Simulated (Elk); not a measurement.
# Dielectric function of CdF₂ with a bootstrap long-range kernel, at zero frequency and below the absorption edge

The random-phase approximation (RPA) leaves out the attraction between an excited electron and its hole. In a wide-gap fluoride such as CdF₂ this can noticeably change the refractive index. A kernel −α/q² restores part of the attraction at little cost, and the question is how much it raises the dielectric function. The first attempt below contains an error in the value under the edge, which is found and corrected further on.

## The law

Let χ̄ be the density response without the long-range Coulomb term, and v̄ the Coulomb interaction without that term. In Hartree atomic units,

χ̄ = χ₀ + χ₀(v̄ + f_xc)χ̄

ε = 1 − v₀χ̄₀₀, with v₀ = 4π/q²

The first approximation is to let f_xc = −α/q² act only on the head, the element with both reciprocal-lattice vectors zero. For the head it then holds exactly that 1/χ̄ = 1/χ̄_RPA − f_xc, and so

ε − 1 = (ε_RPA − 1) / [1 − (α/4π)(ε_RPA − 1)]

The second approximation is the bootstrap condition f_xc = ε⁻¹(0)/χ₀(0), which fixes one static α for all frequencies:

α = 4π / [ε(0) x₀], with x₀ = ε_IP(0) − 1

Here ε_IP is the independent-particle value, without local fields. With x = ε_RPA(0) − 1, the two relations combine to

x₀ε² − (x + x₀ + x x₀)ε + x = 0

The larger root is the physical one, since the smaller lies below 1. If x₀ is replaced by x, the equation shortens to (ε − 1)² = εx.

## Data

| quantity | symbol | value | unit | origin |
| --- | --- | --- | --- | --- |
| origin of the cell | cell | measured (diffraction) | – | structure |
| k-point mesh of the calculation | k | 8×8×8 | – | setting of the run |
| Lorentzian broadening of the spectrum | η | 0.15 | eV | setting of the run |
| least direct gap on the mesh, scissors shift included | E_g^dir | 7.378 | eV | computed [1] |
| scissors shift in both calculations | Δ | 0 | eV | chosen condition |
| static RPA dielectric constant with local fields | ε_RPA(0) | 1.846 | – | computed [2] |
| photon energy below the edge | E_b | 5.16 | eV | chosen condition |
| RPA ε₁ there | ε_RPA(E_b) | 1.970 | – | computed [2] |
| static constant without local fields (independent particles) | ε_IP(0) | 1.903 | – | computed [2] |

[1] Computed: Elk 11.2.3, DFT, mBJ, all-electron APW+lo, Dirac cores, scalar-relativistic bands, ground state.

[2] Computed: Elk 11.2.3, DFT, mBJ, all-electron APW+lo, Dirac cores, scalar-relativistic bands, linear-response TDDFT, optical limit.

Starting structures of one or more of the runs came from the Crystallography Open Database. "Zero frequency" means the electronic response with the ions held fixed; the lattice contribution of this ionic crystal is not included. The fundamental gap of CdF₂ is indirect, but only vertical transitions enter here, so the edge is the least direct gap.

## The static constant

The two susceptibilities are

x = 1.846 − 1 = 0.8460

x₀ = 1.903 − 1 = 0.9030

The short form, with x₀ replaced by x, gives

ε⁽¹⁾(0) = 1 + 0.8460/2 + √(0.8460²/4 + 0.8460) = 1 + 0.8460/2 + 1.012 = 2.435

With x₀ kept, the linear coefficient is

b = 0.8460 + 0.9030 + 0.8460 × 0.9030 = 2.513

and the root is

ε(0) = [2.513 + √(2.513² − 4 × 0.8460 × 0.9030)] / (2 × 0.9030)

ε(0) = (2.513 + 1.805) / (2 × 0.9030) = 2.391

The rise over the RPA and the strength of the kernel follow:

δε = 2.391 − 1.846 = 0.545

α = 4π / (2.391 × 0.9030) = 5.82

## Below the edge: first attempt

At E_b = 5.16 eV the RPA value is 1.970. Putting it into the closed formula with the kernel strength 5.82 gives

ε(E_b) = 1 + (1.970 − 1) / [1 − 5.82 × (1.970 − 1)] = 0.7912

This cannot be right. In a transparent region the electronic ε₁ rises with photon energy, so the value must exceed the static 2.391. The denominator, 1 − 5.645, is negative, and the same arithmetic would make it negative at zero frequency too. The static response would then have the wrong sign, which means an unstable ground state.

## The fault and its repair

The formula contains the ratio of the kernel to the Coulomb interaction, f_xc/v₀ = −α/4π. The attempt used α itself and lost the 4π of the Coulomb potential. With it restored,

(α/4π)(ε_RPA − 1) = 5.82 × (1.970 − 1) / (4π) = 0.4492

ε(E_b) = 1 + (1.970 − 1) / (1 − 0.4492) = 1 + 0.970/0.5508 = 2.761

n(E_b) = √2.761 = 1.662

The rise over the RPA at this energy is 2.761 − 1.970 = 0.791; its likeness to the wrong value above is accidental.

A bound exciton would appear where the denominator vanishes, which requires an RPA value of

ε_c = 1 + 4π/5.82 = 3.16

At 5.16 eV the RPA value is well short of this, so there is no pole at or below that energy. Whether one occurs nearer the edge is not settled by these numbers. The RPA ε₁ stays finite at a three-dimensional band edge, so a weak kernel need not bind anything.

## Against the full matrix solution

| quantity | by hand | reference | unit | hand value less reference |
| --- | --- | --- | --- | --- |
| static constant, against the full matrix solution with the kernel on all reciprocal-lattice vectors | 2.391 | 2.355 (a) | – | +0.036 (+1.5 %) |
| static constant with ε₀ ≈ ε_RPA, same reference | 2.435 | 2.355 (a) | – | +0.080 (+3.4 %) |
| rise over the RPA | 0.545 | 0.509 (a) | – | +0.036 (+7.1 %) |
| ε₁ below the edge | 2.761 | 2.698 (a) | – | +0.063 (+2.3 %) |

(a) Full calculation, as in [2].

The reference is a calculation with the same electronic structure and the kernel on all reciprocal-lattice vectors. It tests the restriction to the head, not the bootstrap kernel against nature.

The closed form is slightly too high. One neglected effect has the wrong sign to explain this: on finite reciprocal-lattice vectors the kernel weakens the local fields, which raises ε. Removing them entirely would lift x by 0.057 and, by the derivative of the quadratic, ε(0) by roughly 0.1. By elimination, the likely cause is the set of kernel elements that couple the head to finite vectors, which would have to lower ε by more than the weakened local fields raise it. This is argued, not shown. The larger miss of the short form has a clear additional source: putting x for x₀ makes the kernel too strong and adds 0.044.

## How far to trust it

As a substitute for the matrix solution, the closed form is good to a few per cent in ε and to within a tenth in the rise. As a prediction for the crystal it is less secure. It inherits any error of the underlying band structure: if x and x₀ were both off by ten per cent in the same direction, ε(0) would move by about 0.1, more than the miss in the table.

The bootstrap condition has a deeper weakness. For small x, the short form gives ε − 1 ≈ √x. In a dilute medium x is proportional to density, and ε − 1 should be too, but the bootstrap makes it grow as the square root. It therefore exaggerates the correction in weakly polarizable matter. CdF₂, with x below 1, lies towards that side, so the computed rise may be too large.

For CdF₂ the kernel thus raises the computed dielectric function by about 0.5 at zero frequency and by 0.7 to 0.8 at 5.16 eV.

## A neighbouring quantity: dispersion

The same law gives the slope of ε₁ with photon energy. Differentiating the closed formula at fixed α shows that the RPA slope is divided by the square of the denominator, whereas ε − 1 is divided by its first power. Refractive indices measured at several energies in the transparent range would therefore test whether a single static α can account for both the size of the response and its dispersion, provided the RPA gap is reliable.

Measured cost of this study's runs, whether or not they are used above (Elk, CdF2, 3 atoms, k-mesh 8×8×8), all on 4 threads of Arm Neoverse V1, shared host:

| run | level | local-field cutoff | runs | wall time |
| --- | --- | --- | --- | --- |
| SCF | LDA, LAPW | – | 1 | 7.8 s |
| SCF | PBE, LAPW | – | 1 | 9.2 s |
| SCF | mBJ, LAPW | – | 1 | 59 s |
| – | mBJ, LAPW | 2 1/bohr | 2 | 2.5 min each |
| SCF | mBJ, LAPW, spin-orbit | – | 1 | 49 s |
